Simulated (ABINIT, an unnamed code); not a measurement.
# A GW run on K2NaAlH6 (Fm-3m) in ABINIT, with inputs changed

A base run on K2NaAlH6 (Fm-3m), then changed inputs.

Main program and level: ABINIT 10.8.3; LDA and many-body steps on it, plane waves.

### 1. The structure

The structure is cubic, space group Fm-3m (No. 225). Conventional cell: a = 8.028 Å, b = 8.028 Å, c = 8.028 Å, α = 90.00°, β = 90.00°, γ = 90.00°. Nearest to K lie 12 H at 2.85 Å. Nearest to Na lie 6 H at 2.25 Å. Al has 6 H at 1.76 Å nearest. Nearest to H lie 1 Al at 1.76 Å and 1 Na at 2.25 Å and 4 H at 2.49 Å and 4 K at 2.85 Å. Farther neighbours are not listed.

The cell and positions are those that the Materials Project relaxed with its own functionals (PBE, PBE+U or r2SCAN), kept fixed.

### 2. Screening, 2×2×2 mesh, 103 bands, screening to 114.3 eV

This step: ABINIT 10.8.3; RPA screening on LDA, plane waves, norm-conserving pseudopotentials.

The RPA dielectric matrix is built and inverted for each q.

run.abi reads:

```
acell 3*1.0 Angstrom
rprim 
  0.000000000000 4.014033150000 4.014033150000
  4.014033150000 0.000000000000 4.014033150000
  4.014033150000 4.014033150000 0.000000000000
ntypat 4
znucl 19 11 13 1
natom 10
typat 1 1 2 3 4 4 4 4 4 4
xred 
  0.250000000000 0.250000000000 0.250000000000
  0.750000000000 0.750000000000 0.750000000000
  0.500000000000 0.500000000000 0.500000000000
  0.000000000000 0.000000000000 0.000000000000
  0.219525020000 0.780474980000 0.219525020000
  0.219525020000 0.780474980000 0.780474980000
  0.780474980000 0.219525020000 0.780474980000
  0.780474980000 0.219525020000 0.219525020000
  0.780474980000 0.780474980000 0.219525020000
  0.219525020000 0.219525020000 0.780474980000
pp_dirpath "pseudos"
pseudos "K.upf, Na.upf, Al.upf, H.upf"
ecut 38
ngkpt 2 2 2
nshiftk 1
shiftk 0 0 0
kptopt 1
chksymbreak 0
istwfk *1
occopt 1
irdwfk 1
optdriver 3
nband 103
ecuteps 4.2
inclvkb 2
awtr 1
symchi 1
indata_prefix "in"
outdata_prefix "out"
tmpdata_prefix "tmp"
```

Run with:

```bash
$ OMP_NUM_THREADS=1 mpirun -n 4 abinit run.abi > log
```

Output:

```text
.Version 10.8.3 of ABINIT. v10.8.2 released Aug 2026.

 Symmetries : space group Fm -3 m (#225); Bravais cF (face-center cubic)
[... echo of the input left out ...]
== DATASET  1 ==================================================================
-   mpi_nproc: 4, omp_nthreads: 1 (-1 if OMP is not activated)

--- !DatasetInfo
iteration_state: {dtset: 1, }
dimensions: {natom: 10, nkpt: 3, mband: 103, nsppol: 1, nspinor: 1, nspden: 1, mpw: 9841, }
cutoff_energies: {ecut:  38.0, pawecutdg:  -1.0, }
electrons: {nelect:   3.60000000E+01, charge:   0.00000000E+00, occopt:   1.00000000E+00, tsmear:   1.00000000E-02, }

 SCREENING: Calculation of the susceptibility and dielectric matrices

 Based on a program developped by R.W. Godby, V. Olevano, G. Onida, and L. Reining.
 Incorporated in ABINIT by V. Olevano, G.-M. Rignanese, and M. Torrent.
.Using double precision arithmetic ; gwpc =  8

[... cell and pseudopotentials left out ...]
--------------------------------------------------------------------------------

 ==== K-mesh for the wavefunctions ====
 Number of points in the irreducible wedge :     3
[... list of points left out ...]
 Together with 48 symmetry operations and time-reversal symmetry
 yields     8 points in the full Brillouin Zone.

 ==== Q-mesh for the screening function ====
 Number of points in the irreducible wedge :     3
[... list of points left out ...]
 Together with 48 symmetry operations and time-reversal symmetry
 yields     8 points in the full Brillouin Zone.

 setmesh: FFT mesh size selected  =    40x   40x   40
          total number of points  =        64000

 vcoul_init : cutoff-mode = AUXILIARY_FUNCTION
 q-points for optical limit:   1
     1)      0.000010    0.000020    0.000030

- screening: taking advantage of time-reversal symmetry
- Maximum band index for partially occupied states nbvw = 18
- Remaining bands to be divided among processors   nbcw = 85
- Number of bands treated by each node ~21

 Number of electrons calculated from density =   36.0000; Expected =   36.0000
 average of density, n =  0.041241
 r_s =    1.7955
 omega_plasma =   19.5894 [eV]

 calculating chi0 at frequencies [eV] :
  1    0.000000E+00    0.000000E+00
  2    0.000000E+00    1.958944E+01

--------------------------------------------------------------------------------
  q-point number  1        q = ( 0.000000, 0.000000, 0.000000) [r.l.u.]
--------------------------------------------------------------------------------
[... chi0 elements left out ...]
 For q-point:  0.000010 0.000020 0.000030
  dielectric constant =   3.7718
  dielectric constant without local fields =   4.3133

  Average fulfillment of the sum rule on Im[epsilon] for q-point    1 :     53.10  [%]
[... wings left out ...]
  q-point number  2        q = ( 0.500000, 0.000000, 0.000000) [r.l.u.]
--------------------------------------------------------------------------------
[... chi0 elements left out ...]
  Average fulfillment of the sum rule on Im[epsilon] for q-point    2 :     58.44  [%]

 [... 1 further q-points ...]
```

Wall time 14 s (4 MPI ranks of Arm Neoverse V2, shared host); peak memory 1.4 GiB.

This step gave:

| Quantity | Value |
| --- | --- |
| ε∞ with local fields, on this mesh, along the program's q direction | 3.772 |
| the same without local fields | 4.313 |
| plasma frequency | 19.59 eV |
| plane waves in the screening matrix | 339 |

Local fields lower ε∞ by 13 %. On a Γ-centred mesh this coarse the value itself is usually too large, while a short band sum pulls it down.

### 3. Base

The self-energy is evaluated for the states that the input lists, and the levels follow from it, in one-shot runs by the linearised quasiparticle equation.

This step: G0W0 on LDA, plane waves, norm-conserving pseudopotentials.

Changes to run.abi since step 2:

```diff
@@ -31,8 +31,17 @@
 irdwfk 1
-optdriver 3
+optdriver 4
 nband 103
+gwcalctyp 0
+ecutsigx 38
+symsigma 1
+nkptgw 2
+kptgw 
+  0.5000000000 0.5000000000 0.0000000000
+  0.0000000000 0.0000000000 0.0000000000
+bdgw 
+  17 21
+  17 22
 ecuteps 4.2
-inclvkb 2
-awtr 1
-symchi 1
+irdscr 1
+ppmodel 1
 indata_prefix "in"
```

Output:

```text
.Version 10.8.3 of ABINIT. v10.8.2 released Aug 2026.

 Symmetries : space group Fm -3 m (#225); Bravais cF (face-center cubic)
[... echo of the input left out ...]
== DATASET  1 ==================================================================
-   mpi_nproc: 4, omp_nthreads: 1 (-1 if OMP is not activated)

--- !DatasetInfo
iteration_state: {dtset: 1, }
dimensions: {natom: 10, nkpt: 3, mband: 103, nsppol: 1, nspinor: 1, nspden: 1, mpw: 9841, }
cutoff_energies: {ecut:  38.0, pawecutdg:  -1.0, }
electrons: {nelect:   3.60000000E+01, charge:   0.00000000E+00, occopt:   1.00000000E+00, tsmear:   1.00000000E-02, }

 SIGMA: Calculation of the GW corrections

 Based on a program developped by R.W. Godby, V. Olevano, G. Onida, and L. Reining.
 Incorporated in ABINIT by V. Olevano, G.-M. Rignanese, and M. Torrent.
.Using double precision arithmetic ; gwpc =  8

[... cell and pseudopotentials left out ...]
--------------------------------------------------------------------------------

 ==== K-mesh for the wavefunctions ====
 Number of points in the irreducible wedge :     3
[... list of points left out ...]
 Together with 48 symmetry operations and time-reversal symmetry
 yields     8 points in the full Brillouin Zone.

 ==== Q-mesh for screening function ====
 Number of points in the irreducible wedge :     3
[... list of points left out ...]
 Together with 48 symmetry operations and time-reversal symmetry
 yields     8 points in the full Brillouin Zone.

 vcoul_init : cutoff-mode = AUXILIARY_FUNCTION
 q-points for optical limit:   1
     1)      0.000010    0.000020    0.000030
 setmesh: FFT mesh size selected  =    60x   60x   60
          total number of points  =       216000

 Number of electrons calculated from density =   36.0000; Expected =   36.0000
 average of density, n =  0.041241
 r_s =    1.7955
 omega_plasma =   19.5894 [eV]

 === KS Band Gaps ===
  >>>> For spin  1
   Minimum direct gap =   2.5103 [eV], located at k-point      :   0.0000  0.0000  0.0000
   Fundamental gap    =   2.0231 [eV], Top of valence bands at :   0.5000  0.5000  0.0000
                                       Bottom of conduction at :   0.0000  0.0000  0.0000
 SIGMA fundamental parameters:
 PLASMON POLE MODEL  1
 number of plane-waves for SigmaX                 9841
 number of plane-waves for SigmaC and W            339
 number of plane-waves for wavefunctions          9841
 number of bands                                   103
 number of independent spin polarizations            1
 number of spinorial components                      1
 number of k-points in IBZ                           3
 number of q-points in IBZ                           3
 number of symmetry operations                      48
 number of k-points in BZ                            8
 number of q-points in BZ                            8
 number of frequencies for dSigma/dE                 9
 frequency step for dSigma/dE [eV]                0.25
 number of omega for Sigma on real axis              0
 max omega for Sigma on real axis  [eV]           0.00
 zcut for avoiding poles [eV]                     0.10

 EPSILON^-1 parameters (SCR file):
 dimension of the eps^-1 matrix on file            339
 dimension of the eps^-1 matrix used               339
 number of plane-waves for wavefunctions          9841
 number of bands                                   103
 number of q-points in IBZ                           3
 number of frequencies                               2
 number of real frequencies                          1
 number of imag frequencies                          1

 matrix elements of self-energy operator (all in [eV])

 Perturbative Calculation

--- !SelfEnergy_ee
iteration_state: {dtset: 1, }
kpoint     : [   0.500,    0.500,    0.000, ]
spin       : 1
KS_gap     :    3.228
QP_gap     :    5.541
Delta_QP_KS:    2.313
data: !SigmaeeData |
     Band     E0 <VxcDFT>   SigX SigC(E0)      Z dSigC/dE  Sig(E)    E-E0       E
       17  -0.040 -10.253 -13.342   1.935   0.801  -0.248 -11.178  -0.925  -0.965
       18   1.874 -11.170 -14.166   1.875   0.800  -0.250 -12.067  -0.897   0.978
       19   5.103  -8.263  -3.503  -3.070   0.838  -0.194  -6.846   1.416   6.519
       20   7.206  -9.407  -4.181  -3.184   0.829  -0.206  -7.714   1.693   8.898
       21   7.206  -9.407  -4.181  -3.184   0.829  -0.206  -7.714   1.693   8.898

--- !SelfEnergy_ee
iteration_state: {dtset: 1, }
kpoint     : [   0.000,    0.000,    0.000, ]
spin       : 1
KS_gap     :    2.510
QP_gap     :    4.627
Delta_QP_KS:    2.117
data: !SigmaeeData |
     Band     E0 <VxcDFT>   SigX SigC(E0)      Z dSigC/dE  Sig(E)    E-E0       E
       17   1.387 -10.771 -13.695   1.853   0.801  -0.248 -11.628  -0.858   0.529
       18   1.387 -10.771 -13.695   1.853   0.801  -0.248 -11.628  -0.858   0.529
       19   3.897  -8.623  -4.189  -2.921   0.832  -0.202  -7.364   1.260   5.157
       20   7.209  -8.631  -3.820  -3.238   0.830  -0.205  -7.325   1.306   8.515
       21   7.209  -8.631  -3.820  -3.238   0.830  -0.205  -7.325   1.306   8.515
       22   7.209  -8.631  -3.820  -3.238   0.830  -0.205  -7.325   1.306   8.515

== END DATASET(S) ==============================================================
================================================================================

 -outvars: echo values of variables after computation  --------
           etotal      0.0000000000E+00
            nband         103
             nkpt           3
          spgroup         225
 [... the other variables as echoed above ...]

 Calculation completed.
```

Run time: 8.7 s. Hardware: 4 MPI ranks; peak memory 1 GiB; 34 s of CPU time.

Numbers from this step:

```yaml
g0w0_gap_on_the_points_computed: 4.179 eV
starting_gap_on_the_mesh: 2.023 eV
k_of_the_valence_top: 0.5, 0.5, 0
k_of_the_conduction_bottom: 0, 0, 0
z_at_the_valence_top: 0.8
z_at_the_conduction_bottom: 0.832
least_direct_g0w0_gap_on_the_computed_points: 4.628 eV
```

The gap on the mesh goes from 2.02 eV to 4.18 eV, a correction of +2.16 eV.

(Part 1 of 2 ends here.)

[Paths, hosts, dates, memory and timing lines, banners, echoed tables and standing remarks are left out of the program output.]

[Logs are printed without paths, hosts, clocks, repeated set-up lines and the standing remarks that a program may print on its own settings, such as how far it seeks lower states.]

[Runs of the session that timed out or met a known fault of the program may be left out.]

[Hosts, paths, dates, database ids (printed as entryN), source tags and the programs' standing remarks are cut or masked in the printed files.]

[G0W0 gaps are taken among the corrected bands and points alone; a level outside them can change the order at an edge.]

[Where the unnamed code stands beside ABINIT at settings called matched, ABINIT's density can come from a denser mesh and the files from another edition; pairs whose starting gaps differed by over 0.03 eV were left out, so agreement reads better than it is.]
